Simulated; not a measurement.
## Phonons of Sc (P6_3/mmc, 2 atoms in the cell) against volume

Aim: how do the optical modes of Sc (P6_3/mmc, 2 atoms in the cell) move with volume?

Main program and level: unnamed code; DFT PBEsol, scalar-relativistic, plane waves, PAW; PAW set soft_1.

**Measured values to reproduce.**

For Sc, hcp (literature value), “Electronic structure investigation of the cubic inverse perovskite Sc3AlN” (2011, arxiv:1112.2697) quotes earlier work: lattice constant a (hexagonal a) 3.31 Å [Literature experimental value used as calculation input; sample form not stated].

**1. The starting structure**

The structure is hexagonal, space group P6_3/mmc (No. 194). The conventional cell has a = 3.309 Å, b = 3.309 Å, c = 5.273 Å, α = 90.00°, β = 90.00°, γ = 120.00°. Sc has 12 Sc at 3.26 to 3.31 Å nearest.

**2. Relaxation**

The cell and atoms are relaxed, since residual forces and stress would shift the frequencies.

The input, input.yaml:

```yaml
crystal:
  lattice:
    - [3.309, 0.0, 0.0]
    - [-1.6545, 2.8656780611, 0.0]
    - [0.0, 0.0, 5.2733]
  atoms:
    - { symbol: Sc, position: [0.33333333, 0.66666667, 0.25] }
    - { symbol: Sc, position: [0.66666667, 0.33333333, 0.75] }
kpoints:
  mp_grid: { grid: [15, 15, 8] }
hamiltonian:
  xc: pbesol
  pseudopotentials: { kind: paw, paw: { folder: soft_1 }, xc_functional: pbe }
scf:
  occupations: { method: gaussian, width: 0.1 }
output:
  forces: true
  stress: true
  eigenvalues: true
relax:
  adjacent_minimum: "off"
  f_tol: 0.005
  max_steps: 80
  cell: { stress_tol: 0.05 }
```

On the command line:

```
> dft run input.yaml --threads 4 --pin off --max-ram 10240MiB --backend cpu --events-out ev --progress --plain --runs-dir out
```

Numbers of over 12 decimals in the logs are rounded to 6 here.

The log of the run:

```text
Engine: dft, x86_64-unknown-linux-gnu
Pseudopotentials: kind: paw
Pseudopotential: Sc, paw, valence charge 11, recommended cutoff 420 eV (normal), soft_1/Sc.paw
Functional definition: PBEsol
  exchange = pbesol_x
  correlation = pbesol_c
Crystal: 2 atoms, lattice volume = 50.004 Å³
Basis set: ecut = 420 eV, 989 PW (Γ), exchange–correlation on 48×48×72 points (8 copies of the dense FFT grid, shifted against one another)
Bands: 15, of which v1, the nominal top of the filled ones, is band 11 counted from 1 (10 counted from 0)
Symmetry: 24 space group operations
Space group: P63/mmc (ITA 194), of the structure as read, at distance tolerance 3.7e-5 Å
k-points: 135 of 1800
Non-local potential: Sc, projectors of the file, l = 0: 3, l = 1: 2, l = 2: 3, l = 3: 1
PAW form: soft (Blöchl's): semilocal exchange-correlation on the pseudo side does not see the compensation charge
PAW frozen core: Sc, regenerated for the run's functional, and the local potential with it (the file was generated under x = pbe(κ = 0.804, μ = 0.219515), c = pbe(β = 0.066725))
PAW one-centre angular grid: Sc, 590 points (default); XC on 64 Gauss nodes
Initial density: superposition of atomic densities (chi_scale 0.1, normalization cell)
Initial wavefunctions: pseudopotential atomic-orbital guess
Functional: x = pbesol(κ = 0.804, μ = 0.123457), c = pbesol(β = 0.046)
SCF iter   1: F=—  HF=-4222.876806 eV  |F-HF|=—  |Δ(HF+E_count)|=         —  Δρ=2.59e-2  dr2=4.45e-1  ethr=3.10e-3  ⟨swp⟩=3.1  Hψ=7632  notcnv=0
preconditioner: auto → none  [metal: Δε(μ)=0.001 eV  Ē_g=2.657 eV  σ=0.100 eV  W_gap=0.01  n_scr=8 (ndim 8)  ℏωp=12.9 eV  f_vac=0.000  D(μ)=4.36/eV (n_scr^D=42)  sad-step TF]
SCF iter   2: F=—  HF=-4222.773542 eV  |F-HF|=—  |Δ(HF+E_count)|=   1.03e-1  Δρ=1.49e-2  dr2=1.60e-1  ethr=2.02e-3  ⟨swp⟩=2.0  Hψ=3571  notcnv=0  defer=11
SCF iter   3: F=—  HF=-4222.721426 eV  |F-HF|=—  |Δ(HF+E_count)|=   5.21e-2  Δρ=1.07e-3  dr2=3.24e-4  ethr=7.27e-4  ⟨swp⟩=3.0  Hψ=3784  notcnv=0  defer=11
SCF iter   4: F=—  HF=-4222.721740 eV  |F-HF|=—  |Δ(HF+E_count)|=   3.14e-4  Δρ=7.24e-5  dr2=1.34e-6  ethr=1.47e-6  ⟨swp⟩=2.2  Hψ=3492  notcnv=0  defer=11
SCF iter   5: F=—  HF=-4222.721726 eV  |F-HF|=—  |Δ(HF+E_count)|=   1.34e-5  Δρ=2.29e-5  dr2=2.58e-7  ethr=6.07e-9  ⟨swp⟩=2.0  Hψ=3561  notcnv=0  defer=11
SCF iter   6: F=-4222.721726 eV  HF=-4222.721726 eV  |F-HF|=3.54e-10  |Δ(HF+E_count)|=   9.25e-8  Δρ=1.29e-6  dr2=8.41e-10  ethr=4.55e-10  ⟨swp⟩=5.0  Hψ=8337  notcnv=0
SCF 1 converged in 6 iterations: F = -4222.721726 eV  dr2 = 8.41e-10
  greatest PAW one-centre occupation: 0.998 electrons in one spin orbital (limit 2), on the Sc atom at site 1 (counted from 0), in its partial waves of l = 0
relax step   1: F+E_penalty+E_count = -4222.72172621 eV  Δ(F+E_penalty+E_count) = +0.000e0 eV  max|allowed force component| = 9.714e-17 eV/Å  Δτ_max = 0.0000 Å  P = -2.865 GPa  Ω = 50.004 Å³  (6 SCF iters, dr2 threshold 1.00e-7 eV, accepted)
Crystal: 2 atoms, lattice volume = 46.748 Å³
Basis set: ecut = 420 eV, 929 PW (Γ), exchange–correlation on 48×48×72 points (8 copies of the dense FFT grid, shifted against one another)
Initial density: handed on by an earlier stage of this run
Initial wavefunctions: those handed on with the density
iter 1 solved again at ethr=1.33e-6 eV; its pass at ethr=3.10e-3 eV (dr2=2.93e-4 eV) is discarded
SCF iter   1: F=—  HF=-4222.750966 eV  |F-HF|=—  |Δ(HF+E_count)|=         —  Δρ=9.89e-4  dr2=3.00e-4  ethr=1.33e-6  ⟨swp⟩=2.2  Hψ=15209  notcnv=0
preconditioner: auto → none  [metal: Δε(μ)=0.013 eV  Ē_g=2.577 eV  σ=0.100 eV  W_gap=0.07  n_scr=8 (ndim 8)  ℏωp=13.3 eV  f_vac=0.000  D(μ)=3.82/eV (n_scr^D=36)]
SCF iter   2: F=—  HF=-4222.750947 eV  |F-HF|=—  |Δ(HF+E_count)|=   1.92e-5  Δρ=4.17e-4  dr2=3.51e-5  ethr=1.33e-6  ⟨swp⟩=2.1  Hψ=2633  notcnv=0
SCF iter   3: F=—  HF=-4222.750954 eV  |F-HF|=—  |Δ(HF+E_count)|=   7.24e-6  Δρ=1.02e-4  dr2=2.01e-6  ethr=1.60e-7  ⟨swp⟩=2.1  Hψ=2601  notcnv=0
iter 4 did not close the SCF: its close was put off for the readings that it lacked (scf_convergence_deferred on its scf_iter line)
SCF iter   4: F=-4222.750955 eV  HF=-4222.750955 eV  |F-HF|=7.27e-9  |Δ(HF+E_count)|=   1.49e-6  Δρ=1.16e-5  dr2=5.76e-8  ethr=9.11e-9  ⟨swp⟩=2.9  Hψ=3612  notcnv=0
iter 5 did not close the SCF: its close was put off for the readings that it lacked (scf_convergence_deferred on its scf_iter line)
SCF iter   5: F=-4222.750955 eV  HF=-4222.750955 eV  |F-HF|=1.84e-10  |Δ(HF+E_count)|=   3.97e-9  Δρ=9.60e-7  dr2=2.74e-10  ethr=2.62e-10  ⟨swp⟩=2.3  Hψ=2716  notcnv=0
SCF iter   6: F=-4222.750955 eV  HF=-4222.750955 eV  |F-HF|=1.82e-12  |Δ(HF+E_count)|=  1.02e-10  Δρ=1.50e-7  dr2=3.49e-12  ethr=1.25e-12  ⟨swp⟩=1.0  Hψ=6092  notcnv=0
SCF 2 converged in 6 iterations: F = -4222.750955 eV  dr2 = 3.49e-12
relax step   2: F+E_penalty+E_count = -4222.75095543 eV  Δ(F+E_penalty+E_count) = -2.923e-2 eV  max|allowed force component| = 2.035e-16 eV/Å  Δτ_max = 0.0000 Å  P = +0.662 GPa  Ω = 46.748 Å³  energy of the carried Pulay correction = +4.739e-5 eV  (6 SCF iters, dr2 threshold 2.00e-7 eV, accepted)
Crystal: 2 atoms, lattice volume = 47.269 Å³
Basis set: ecut = 420 eV, 953 PW (Γ), exchange–correlation on 48×48×72 points (8 copies of the dense FFT grid, shifted against one another)
iter 1 solved again at ethr=5.35e-8 eV; its pass at ethr=3.10e-3 eV (dr2=1.18e-5 eV) is discarded
SCF iter   1: F=—  HF=-4222.752477 eV  |F-HF|=—  |Δ(HF+E_count)|=         —  Δρ=1.93e-4  dr2=1.71e-5  ethr=5.35e-8  ⟨swp⟩=2.0  Hψ=13813  notcnv=0
preconditioner: auto → none  [metal: Δε(μ)=0.014 eV  Ē_g=2.556 eV  σ=0.100 eV  W_gap=0.08  n_scr=8 (ndim 8)  ℏωp=13.2 eV  f_vac=0.000  D(μ)=3.86/eV (n_scr^D=42)]
SCF iter   2: F=—  HF=-4222.752456 eV  |F-HF|=—  |Δ(HF+E_count)|=   2.04e-5  Δρ=7.07e-5  dr2=1.68e-6  ethr=5.35e-8  ⟨swp⟩=2.3  Hψ=2812  notcnv=0
iter 3 did not close the SCF: its close was put off for the readings that it lacked (scf_convergence_deferred on its scf_iter line)
SCF iter   3: F=-4222.752457 eV  HF=-4222.752457 eV  |F-HF|=4.86e-8  |Δ(HF+E_count)|=   2.97e-7  Δρ=1.81e-5  dr2=8.31e-8  ethr=7.62e-9  ⟨swp⟩=2.0  Hψ=2383  notcnv=0
iter 4 did not close the SCF: its close was put off for the readings that it lacked (scf_convergence_deferred on its scf_iter line)
SCF iter   4: F=-4222.752457 eV  HF=-4222.752457 eV  |F-HF|=2.43e-10  |Δ(HF+E_count)|=   5.67e-8  Δρ=2.99e-6  dr2=3.84e-9  ethr=3.78e-10  ⟨swp⟩=2.4  Hψ=2914  notcnv=0
iter 5 did not close the SCF: its close was put off for the readings that it lacked (scf_convergence_deferred on its scf_iter line)
SCF iter   5: F=-4222.752457 eV  HF=-4222.752457 eV  |F-HF|=8.19e-12  |Δ(HF+E_count)|=  6.81e-10  Δρ=2.42e-7  dr2=1.12e-11  ethr=1.75e-11  ⟨swp⟩=2.7  Hψ=3563  notcnv=0
SCF iter   6: F=-4222.752457 eV  HF=-4222.752457 eV  |F-HF|=9.09e-13  |Δ(HF+E_count)|=  7.28e-12  Δρ=2.85e-8  dr2=1.71e-13  ethr=1.00e-12  ⟨swp⟩=1.0  Hψ=4622  notcnv=0
SCF 3 converged in 6 iterations: F = -4222.752457 eV  dr2 = 1.71e-13
relax step   3: F+E_penalty+E_count = -4222.75245659 eV  Δ(F+E_penalty+E_count) = -1.501e-3 eV  max|allowed force component| = 1.388e-17 eV/Å  Δτ_max = 0.0000 Å  P = +0.003 GPa  Ω = 47.269 Å³  energy of the carried Pulay correction = +3.928e-5 eV  (6 SCF iters, dr2 threshold 2.00e-7 eV, accepted)
[...]
relax step   4: F+E_penalty+E_count = -4222.75247866 eV  Δ(F+E_penalty+E_count) = -2.208e-5 eV  max|allowed force component| = 2.082e-16 eV/Å  Δτ_max = 0.0000 Å  P = +0.001 GPa  Ω = 47.267 Å³  energy of the carried Pulay correction = +3.924e-5 eV  (6 SCF iters, dr2 threshold 1.94e-8 eV, accepted)
Initial wavefunctions: pseudopotential atomic-orbital guess (no wavefunctions were taken with the density)
iter 1 solved again at ethr=1.55e-9 eV; its pass at ethr=3.10e-3 eV (dr2=3.40e-7 eV) is discarded
SCF iter   1: F=—  HF=-4222.752445 eV  |F-HF|=—  |Δ(HF+E_count)|=         —  Δρ=1.51e-5  dr2=9.74e-9  ethr=1.55e-9  ⟨swp⟩=3.0  Hψ=14021  notcnv=0
SCF iter   2: F=—  HF=-4222.752429 eV  |F-HF|=—  |Δ(HF+E_count)|=   1.62e-5  Δρ=7.57e-6  dr2=2.70e-9  ethr=4.43e-11  ⟨swp⟩=2.3  Hψ=3323  notcnv=0
SCF iter   3: F=—  HF=-4222.752429 eV  |F-HF|=—  |Δ(HF+E_count)|=   7.27e-9  Δρ=3.56e-7  dr2=5.32e-11  ethr=1.23e-11  ⟨swp⟩=2.6  Hψ=3212  notcnv=0
iter 4 did not close the SCF: its close was put off for the readings that it lacked (scf_convergence_deferred on its scf_iter line)
SCF iter   4: F=-4222.752429 eV  HF=-4222.752429 eV  |F-HF|=9.09e-13  |Δ(HF+E_count)|=  1.73e-11  Δρ=8.92e-8  dr2=1.05e-12  ethr=1.00e-12  ⟨swp⟩=1.9  Hψ=2479  notcnv=0
iter 5 did not close the SCF: its close was put off for the readings that it lacked (scf_convergence_deferred on its scf_iter line)
SCF iter   5: F=-4222.752429 eV  HF=-4222.752429 eV  |F-HF|=9.09e-13  |Δ(HF+E_count)|=  9.09e-13  Δρ=1.51e-8  dr2=5.72e-14  ethr=1.00e-12  ⟨swp⟩=1.0  Hψ=2025  notcnv=0
iter 6 did not close the SCF: its close was put off for the readings that it lacked (scf_convergence_deferred on its scf_iter line)
SCF iter   6: F=-4222.752429 eV  HF=-4222.752429 eV  |F-HF|=1.82e-12  |Δ(HF+E_count)|=  9.09e-13  Δρ=2.43e-9  dr2=1.04e-15  ethr=1.00e-12  ⟨swp⟩=1.0  Hψ=2025  notcnv=0
iter 7 did not close the SCF: its close was put off for the readings that it lacked (scf_convergence_deferred on its scf_iter line)
SCF iter   7: F=-4222.752429 eV  HF=-4222.752429 eV  |F-HF|=0.00e0  |Δ(HF+E_count)|=    0.00e0  Δρ=4.05e-10  dr2=4.41e-17  ethr=1.00e-12  ⟨swp⟩=1.0  Hψ=2025  notcnv=0
SCF iter   8: F=-4222.752429 eV  HF=-4222.752429 eV  |F-HF|=0.00e0  |Δ(HF+E_count)|=  9.09e-13  Δρ=6.48e-11  dr2=9.63e-19  ethr=1.00e-12  ⟨swp⟩=1.0  Hψ=4590  notcnv=0
SCF 5 converged in 8 iterations: F = -4222.752429 eV  dr2 = 9.63e-19
relax step   5: F+E_penalty+E_count = -4222.75242890 eV  Δ(F+E_penalty+E_count) = +4.977e-5 eV  max|allowed force component| = 1.804e-16 eV/Å  Δτ_max = 0.0000 Å  P = +0.002 GPa  Ω = 47.267 Å³  stress off target by 2.09e-3 GPa  SCF on the basis re-selected at this cell (its energy is not comparable with the rows above)  (8 SCF iters)
basis re-selected at this cell: Δ(F+E_penalty+E_count) = +4.977e-5 eV, ΔP = +0.001 GPa vs the last step (what re-selecting the basis moved, of the pressure what is left beyond the Pulay correction that the steps carried, after the strain that the cell walked since its last selection, with what the two solves' SCF thresholds leave and, on support functions, any second-order correction that the steps lacked; it is no m [...]
SCF converged after 8 iterations
Free energy (F): -4222.752429 eV
Harris-Foulkes:  -4222.752429 eV  (|F-HF|=0.00e0)
Internal energy: -4222.733205 eV  (E = F + TS)
E sigma→0 (E₀):  -4222.742817 eV
Entropy (-TS):   -0.019224 eV (-9.612 meV/atom)
Fermi energy:    9.496153 eV
--- Per-component energies (eV) ---
  E_band       = -328.251302
  E_kinetic    = 413.521400
  E_local      = -1661.790640  (includes V_loc(G=0)·N_el)
  E_nonlocal   = 288.738023
  E_hartree    = 592.929007
  E_xc         = -169.095537
  E_vxc        = -208.729350  (∫ρ·V_xc dr)
  E_paw        = -1934.408627  (= ΣΔE_a)
  E_vpaw       = -345.848831  (= ΣTr[D̂ρ^β])
  E_aug_tail   = 0.000080  (compensation charges beyond the density's cutoff)
  E_ewald      = -1752.884962
  E_core_change = 0.258050  (= ΣΔE_core)
  E_smearing   = -0.019224  (= −TS)
  E_closure    = -0.000000  (closes the sum)
  Σ components = -4222.752429   (vs F -4222.752429, Δ=0.00e0)
--- Forces (eV/Å), atoms counted from 1 ---
  atom   1  Sc     0.00000000    -0.00000000    -0.00000000
  atom   2  Sc     0.00000000     0.00000000     0.00000000
  max |Σ_I F_I| component: 9.25e-18 eV/Å
--- Stress (GPa, compression-positive) ---
        0.002092       0.000000       0.000000
        0.000000       0.002092      -0.000000
        0.000000      -0.000000       0.001788
  P = ⅓ Tr σ = 0.0020 GPa (0.020 kbar)
--- Band table (eV; the first three rows and the last of 135) ---
  k-point 0: bands = [... 7 lower, -18.0446, 4.2932, 7.8051, 10.2441, 11.1335, 11.1335, 11.4389, 11.6189]
  k-point 1: bands = [... 7 lower, -18.0650, 4.4040, 7.6706, 10.1785, 11.0720, 11.0720, 11.3628, 11.5463]
  k-point 2: bands = [... 7 lower, -18.0907, 4.7283, 7.2511, 10.1281, 10.9867, 10.9867, 11.1495, 11.3740]
  k-point 134: bands = [... 7 lower, -18.1293, 9.0655, 9.0655, 9.3424, 9.3424, 9.7995, 9.7995, 11.9893]
--- Relaxed structure (4 steps of the walk, 4 accepted, 1 SCFs on fresh bases) ---
  F+E_penalty+E_count = -4222.75242890 eV   max|allowed force component| = 1.804e-16 eV/Å   (the final SCF, on the basis selected at the relaxed cell)
  cell:  # Å, volume = 47.2674 Å³
    - [3.277011, 0.0, 0.0]
    - [-1.638506, 2.837975, 0.0]
    - [0.0, 0.0, 5.082473]
  atoms:
    - { symbol: Sc, position: [0.333333, 0.666667, 0.250000] }
    - { symbol: Sc, position: [0.666667, 0.333333, 0.750000] }
```

The job ended after 6 s (4 threads of Intel Xeon at 2.60GHz (Ice Lake), shared host; peak memory 0.48 GiB; 21 s of CPU time).

The steps of the relaxation:

| step | energy less that of the first step (eV) | largest force component (eV/Å) | pressure (GPa) | volume (Å³) |
| --- | --- | --- | --- | --- |
| 1 | 0.0000 | 0.0000 | -2.87 | 50.00 |
| 2 | -0.0292 | 0.0000 | 0.66 | 46.75 |
| 3 | -0.0307 | 0.0000 | 0.00 | 47.27 |
| 4 | -0.0308 | 0.0000 | 0.00 | 47.27 |
| 5* | -0.0307 | 0.0000 | 0.00 | 47.27 |

Relaxation steps marked * repeat the geometry before them on a plane-wave basis chosen anew for their cell, so energy and pressure can jump there.

The run keeps the 24 symmetry operations that it works with, so distortions that break them were not tested.

| conventional cell, symmetrised | before | after | change |
| --- | --- | --- | --- |
| a (Å) | 3.309 | 3.277 | -1.0 % |
| b (Å) | 3.309 | 3.277 | -1.0 % |
| c (Å) | 5.273 | 5.082 | -3.6 % |
| volume (Å³/atom) | 25.00 | 23.63 | -5.5 % |

The relaxed structure:

```cif
data_structure
_symmetry_space_group_name_H-M 'P 1'
_symmetry_Int_Tables_number 1
_cell_length_a 3.2770
_cell_length_b 3.2770
_cell_length_c 5.0825
_cell_angle_alpha 90.000
_cell_angle_beta 90.000
_cell_angle_gamma 120.000
_cell_volume 47.27
loop_
_atom_site_label
_atom_site_type_symbol
_atom_site_fract_x
_atom_site_fract_y
_atom_site_fract_z
_atom_site_occupancy
Sc1 Sc 0.33333 0.66667 0.25000 1
Sc2 Sc 0.66667 0.33333 0.75000 1
```

This step gave:

* pressure: 0.001991 GPa
* volume per atom: 23.63 Å³
* gap on the k-mesh: 0 eV

In this step the volume went from 25.00 to 23.63 Å³/atom.

**3. Tight relaxation**

Phonons need small forces and stress, so the relaxation is finished with tight tolerances on 15×15×8 k points.

input.yaml, the sections that differ from step 2:

```yaml
crystal:
  lattice:
    - [3.2770112599, 0.0, 0.0]
    - [-1.6385056299, 2.8379749996, 0.0]
    - [0.0, 0.0, 5.0824730053]
  atoms:
    - { symbol: Sc, position: [0.3333333333, 0.6666666667, 0.25] }
    - { symbol: Sc, position: [0.6666666667, 0.3333333333, 0.75] }
scf:
  occupations: { method: methfessel_paxton, width: 0.2 }
relax:
  adjacent_minimum: "off"
  f_tol: 0.001
  max_steps: 60
  cell: { stress_tol: 0.01 }
# kpoints, hamiltonian, output: as in step 2
```

The log of the run:

```text
[...]
Crystal: 2 atoms, lattice volume = 47.267 Å³
Basis set: ecut = 420 eV, 953 PW (Γ), exchange–correlation on 48×48×72 points (8 copies of the dense FFT grid, shifted against one another)
Bands: 15, of which v1, the nominal top of the filled ones, is band 11 counted from 1 (10 counted from 0)
Symmetry: 24 space group operations
[...]
k-points: 135 of 1800
[...]
k-point 134: bands = [... 7 lower, -18.1300, 9.0645, 9.0645, 9.3422, 9.3422, 9.7990, 9.7990, 11.9891]
--- Relaxed structure (2 steps of the walk, 2 accepted, 1 SCFs on fresh bases) ---
[...]
cell:  # Å, volume = 47.2669 Å³
    - [3.277680, -2.8873508619420575e-11, 0]
    - [-1.638840, 2.838554, 0]
    - [0, 0, 5.080351]
  atoms:
    - { symbol: Sc, position: [0.333333, 0.666667, 0.250000] }
    - { symbol: Sc, position: [0.666667, 0.333333, 0.750000] }
[key lines of the parts left out:]
SCF converged after 4 iterations
Free energy (F): -4222.743206 eV
Fermi energy:    9.494631 eV
P = ⅓ Tr σ = -0.0020 GPa (-0.020 kbar)
```

Wall time 3.3 s (4 threads); peak memory 0.47 GiB.

Little changed from the start: no atom moved by 0.005 Å and no cell edge by 0.1 %.

This step gave:

| Item | Value |
| --- | --- |
| pressure | -0.001986 GPa |

The forces vanish by symmetry and the pressure is -0.002 GPa, within the tolerances set. The cell now holds 23.63 Å³/atom.

(Continued in part 2 of 2.)

[Logs are printed without paths, hosts, clocks, repeated set-up lines and the standing remarks that a program may print on its own settings, such as how far it seeks lower states.]

[Hosts, paths, dates, database ids (printed as entryN), source tags and the programs' standing remarks are cut or masked in the printed files.]
